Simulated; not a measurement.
# Angle-resolved view of monolayer Sr2CoBr2O2, part 4 of 4

Aim: the bands that angle-resolved photoemission would see on monolayer Sr2CoBr2O2, and the vacuum level.

DFT, LDA+U, plane-wave PAW, default files, scalar-relativistic.

So far. Step 2 (The crystal that the slab is cut from): At this lattice the functional leaves a pressure of -6.0 GPa, which narrows the bands against the functional's own equilibrium. At the Fermi level the DOS is 0.48 states/eV a cell, and on the broadened curves Co 3d holds 70 % of the total there. Step 4 (Layer-resolved bands, DOS and potential): The largest force component on a free atom is 0.084 eV/Å.

**5. Constant-energy maps**

Analysers record intensity over the zone at fixed energy, so the same weights are taken on a square grid of wave vectors.

input.yaml

```yaml
crystal:
  lattice:
    - [4.10257591, 0.0, 0.0]
    - [0.0, 4.10257591, 0.0]
    - [0.0, 0.0, 20.9909573794]
  atoms:
    - { symbol: Br, position: [0.5, 0.5, 0.6314991451] }
    - { symbol: Sr, position: [0.0, 0.0, 0.5737164968] }
    - { symbol: Co, position: [0.5, 0.5, 0.5], spin: 2.0 }
    - { symbol: O, position: [0.5, 0.0, 0.5] }
    - { symbol: O, position: [0.0, 0.5, 0.5] }
    - { symbol: Sr, position: [0.0, 0.0, 0.4262835032] }
    - { symbol: Br, position: [0.5, 0.5, 0.3685008549] }
magnetization:
  spin_polarized: true
kpoints:
  mp_grid: { grid: [6, 6, 1] }
scf:
  occupations: { method: fermi_dirac, width: 0.02 }
  n_extra_bands: 10
hamiltonian:
  xc: lda
  pseudopotentials: { kind: paw }
  hubbard: [{ species: Co, l: d, u_eff: 3.3 }]
output:
  forces: true
  write_potential: true
  volumetric_format: []
  eigenstates:
    kpoints:
      - [0.379702, 0.379702, 0.0]
      - [0.4313935, 0.379702, 0.0]
      - [0.483085, 0.379702, 0.0]
      - [-0.4652235, 0.379702, 0.0]
      - [-0.413532, 0.379702, 0.0]
      - [-0.3618405, 0.379702, 0.0]
      # [... 83 more points ...]
      - [0.0, -0.0516915, 0.0]
      - [0.0, 0.0, 0.0]
    e_range: [-3.0, 1.5]
    unfold:
      supercell_matrix: [[1, 0, 0], [0, 1, 0], [0, 0, 1]]
      layers:
        axis: 3
        edges: [0.177942, 0.451307, 0.451407, 0.548592, 0.548692, 0.822057]
```

Command:

```bash
$ dft run input.yaml --threads 4 --pin off --max-ram 12288MiB --backend cpu --events-out ev --progress --plain --runs-dir out
```

Numbers of over 12 decimals in the logs are rounded to 6 here.

The log of the run:

```text
[...]
Crystal: 7 atoms, lattice volume = 353.302 Å³
Basis set: ecut = 420 eV, 6903 PW (Γ)
Bands: 42, of which v1, the nominal top of the filled ones, is band 32 counted from 1 (31 counted from 0)
Symmetry: 16 space group operations
[...]
k-points: 10 of 36
[...]
Starting moments: Σ|m| = 2 μB on 1 of 7 sites
[...]
SCF iter   1: F=—  HF=-18460.101416 eV  |F-HF|=—  |Δ(HF+E_count)|=         —  Δρ=3.47e-2 (↑3.47e-2 ↓2.80e-2)  dr2=2.10e1  dr2_m=7.68e-1  M=2.598 μB ∫|m|=2.614 μB  β_m=1.00  ethr=3.10e-3  ⟨swp⟩=17.8  Hψ=6380  notcnv=0
[...]
SCF iter  25: F=-18456.847841 eV  HF=-18456.847841 eV  |F-HF|=1.96e-10  |Δ(HF+E_count)|=  1.82e-11  Δρ=1.92e-7 (↑1.24e-7 ↓1.92e-7)  dr2=2.66e-10  dr2_m=4.95e-11  M=2.944 μB ∫|m|=2.992 μB  ethr=4.14e-12  ⟨swp⟩=7.0  Hψ=5178  notcnv=0
SCF 1 converged in 25 iterations: F = -18456.847841 eV  dr2 = 2.66e-10
[...]
Symmetry: 4 space group operations
k-points: 16 of 36
[...]
SCF iter   4: F=-18456.847841 eV  HF=-18456.847841 eV  |F-HF|=4.15e-10  |Δ(HF+E_count)|=   2.80e-9  Δρ=2.02e-7 (↑1.63e-7 ↓2.02e-7)  dr2=4.45e-10  dr2_m=8.87e-12  M=2.944 μB ∫|m|=2.992 μB  ethr=7.80e-11  ⟨swp⟩=1.0  Hψ=2816  notcnv=0
[...]
SCF converged after 25 iterations
[...]
Magnetization: 2.9445 μB (32.9722 up, 30.0278 down)
Absolute magnetization: 2.9900 μB (∫|ρ↑−ρ↓|, with the PAW one-centre terms)
[...]
Per-site moments (μB) at R_I (Å): [(0.033676, 1.138621), (-0.000782633, 1.059906), (2.438162, 0.846156), (0.108277, 0.846156), (0.108277, 0.846156), (-0.000782633, 1.059906), (0.033676, 1.138621)]
Free energy (F): -18456.847841 eV
[...]
Internal energy: -18456.847819 eV  (E = F + TS)
E sigma→0 (E₀):  -18456.847830 eV
Entropy (-TS):   -0.000021 eV (-0.003 meV/atom)
Fermi energy:    0.913310 eV
[...]
--- Forces (eV/Å), atoms counted from 1 ---
  atom   1  Br     0.00000000     0.00000000     0.08429647
  atom   2  Sr     0.00000000     0.00000000     0.06020977
  atom   3  Co     0.00000000    -0.00000000     0.00000000
  atom   4  O      0.00000000    -0.00000000     0.00000000
  atom   5  O      0.00000000     0.00000000     0.00000000
  atom   6  Sr     0.00000000     0.00000000    -0.06020977
  atom   7  Br     0.00000000     0.00000000    -0.08429647
  max |Σ_I F_I| component: 1.39e-17 eV/Å
--- Band table (eV; the first three rows and the last of 20) ---
  k-point 0 ↑: bands = [... 28 lower, -2.4840, -2.4361, -1.8731, -1.7284, -1.7284, 2.7932, 3.2970, 3.4797, ... 6 higher]
  k-point 1 ↑: bands = [... 28 lower, -2.4925, -2.3468, -1.7693, -1.7027, -1.4788, 3.3026, 3.6926, 3.8546, ... 6 higher]
  k-point 2 ↑: bands = [... 28 lower, -2.5027, -1.9948, -1.9014, -1.4662, -1.0328, 3.5519, 4.0899, 4.2624, ... 6 higher]
  k-point 9 ↓: bands = [... 28 lower, -0.2527, -0.2527, 1.9892, 2.3705, 4.1574, 4.2762, 4.6320, 5.1256, ... 6 higher]
Occupation matrices written to <dir>
```

Run time: 72 s. Hardware: 4 threads of Intel Xeon Platinum 8488C (Sapphire Rapids), shared host; peak memory 2.2 GiB; 4.5 min of CPU time.

A(k, E = -0.30 eV), top over kx and ky. Zero: Fermi level; centre [0, 0, 0]; axes [1, 0, 0], [0, 1, 0].

Ten even steps from '0' (0.70 × 1e-2 eV⁻¹) to '9' (2.70 × 1e-2 eV⁻¹):
```
8412640000000000000462148
4000092000000000002900004
1000054000000000004500001
2000063000000000003600002
6000191000000000001910006
4956920000000000000296594
0243100000000000000013420
0000000000000000000000000
0000000000000000000000000
0000000000011100000000000
0000000000123210000000000
0000000001245421000000000
0000000001357531000000000
0000000001245421000000000
0000000000123210000000000
0000000000011100000000000
0000000000000000000000000
0000000000000000000000000
0243100000000000000013420
4956920000000000000296594
6000191000000000001910006
2000063000000000003600002
1000054000000000004500001
4000092000000000002900004
8412640000000000000462148
```
Columns: kx (Å⁻¹) from -0.95 to 0.95; rows upwards: ky (Å⁻¹) from -0.95 to 0.95.

A(k, E = -0.80 eV), top over kx and ky. Zero: Fermi level; centre [0, 0, 0]; axes [1, 0, 0], [0, 1, 0].

Values in units of 1e-2 eV⁻¹, 12 rows by 16 columns, each cell a mean:
```
1.6 1.6 1.6 1.6 3.3 2.0 1.5 1.4 1.4 1.5 2.0 3.3 1.6 1.6 1.6 1.6
1.6 1.8 1.7 1.6 4.7 2.6 1.6 1.5 1.5 1.6 2.6 4.7 1.6 1.7 1.8 1.6
1.6 1.6 1.6 1.7 2.7 1.7 1.4 1.4 1.4 1.4 1.7 2.7 1.7 1.6 1.6 1.6
2.9 4.4 4.0 2.4 1.5 1.2 1.2 1.2 1.2 1.2 1.2 1.5 2.4 4.0 4.4 2.9
1.5 1.7 1.7 1.4 1.2 1.1 1.0 1.1 1.1 1.0 1.1 1.2 1.4 1.7 1.7 1.5
1.4 1.5 1.5 1.4 1.2 1.1 1.1 1.1 1.1 1.1 1.1 1.2 1.4 1.5 1.5 1.4
1.4 1.5 1.5 1.4 1.2 1.1 1.1 1.1 1.1 1.1 1.1 1.2 1.4 1.5 1.5 1.4
1.5 1.7 1.7 1.4 1.2 1.1 1.0 1.1 1.1 1.0 1.1 1.2 1.4 1.7 1.7 1.5
2.9 4.4 4.0 2.4 1.5 1.2 1.2 1.2 1.2 1.2 1.2 1.5 2.4 4.0 4.4 2.9
1.6 1.6 1.6 1.7 2.7 1.7 1.4 1.4 1.4 1.4 1.7 2.7 1.7 1.6 1.6 1.6
1.6 1.8 1.7 1.6 4.7 2.6 1.6 1.5 1.5 1.6 2.6 4.7 1.6 1.7 1.8 1.6
1.6 1.6 1.6 1.6 3.3 2.0 1.5 1.4 1.4 1.5 2.0 3.3 1.6 1.6 1.6 1.6
```
Columns: kx (Å⁻¹) from -0.95 to 0.95; rows upwards: ky (Å⁻¹) from -0.95 to 0.95.

Levels are drawn here with a half width of 0.1 eV, so heights of A(k,E) don't compare between steps with other widths.

In the map at -0.30 eV the intensity peaks 0.84 Å⁻¹ from the map's centre (the map runs past the first zone), and 33 % of the points pass 30 % of that peak; the grid step of 0.08 Å⁻¹ is coarse against sharp contours.

**6. Outcome**

- work function: 4.11 eV
- Co 3d centre of the filled part above −10 eV, from the plotted curve, layer 3: -4.22 eV

**Reading.** The Fermi level of monolayer Sr2CoBr2O2 lies 4.11 eV below the vacuum. At 21.2 eV the valence spectrum has its highest listed peaks within 10.8 eV at 2.6 eV (O 2p), 4.0 eV (Br 4p), 4.4 eV (Br 4p) and 5.5 eV (mixed, Br 4p leading). At 1486.7 eV the valence spectrum has its highest listed peaks within 13 eV at 2.6 eV (Br 4p), 4.0 eV (Br 4p), 4.3 eV (Br 4p) and 5.6 eV (mixed, Br 4p leading), and the deeper Sr 4p line at 16.9 eV is higher still (without the spin–orbit splitting that a measurement shows). The shell named is the one with most of the intensity, cross sections included, not always the one with most states there. In the main run, from 1486.7 eV towards hard X-rays the Br 4s share grows by 15 points, as its cross section falls more slowly with photon energy than those of the shells it gains on. The state is magnetic, reached from one typed start. The structure comes from a computed Materials Project entry, not from a measurement. The in-plane lattice is the parent's, not this functional's own. Small or evenly spaced maxima in the DOS and spectra can be ripples of the k-mesh. The metal moments are parallel here, while many such compounds order antiferromagnetically, which changes gaps and band edges.

[Logs are printed without paths, hosts, clocks, repeated set-up lines and the standing remarks that a program may print on its own settings, such as how far it seeks lower states.]

[Hosts, paths, dates, database ids (printed as entryN), source tags and the programs' standing remarks are cut or masked in the printed files.]

[Maps of the electrostatic potential energy from the program leave out the sawtooth potential of an applied field or a dipole correction, so their vacuum need not be flat; work functions include it.]
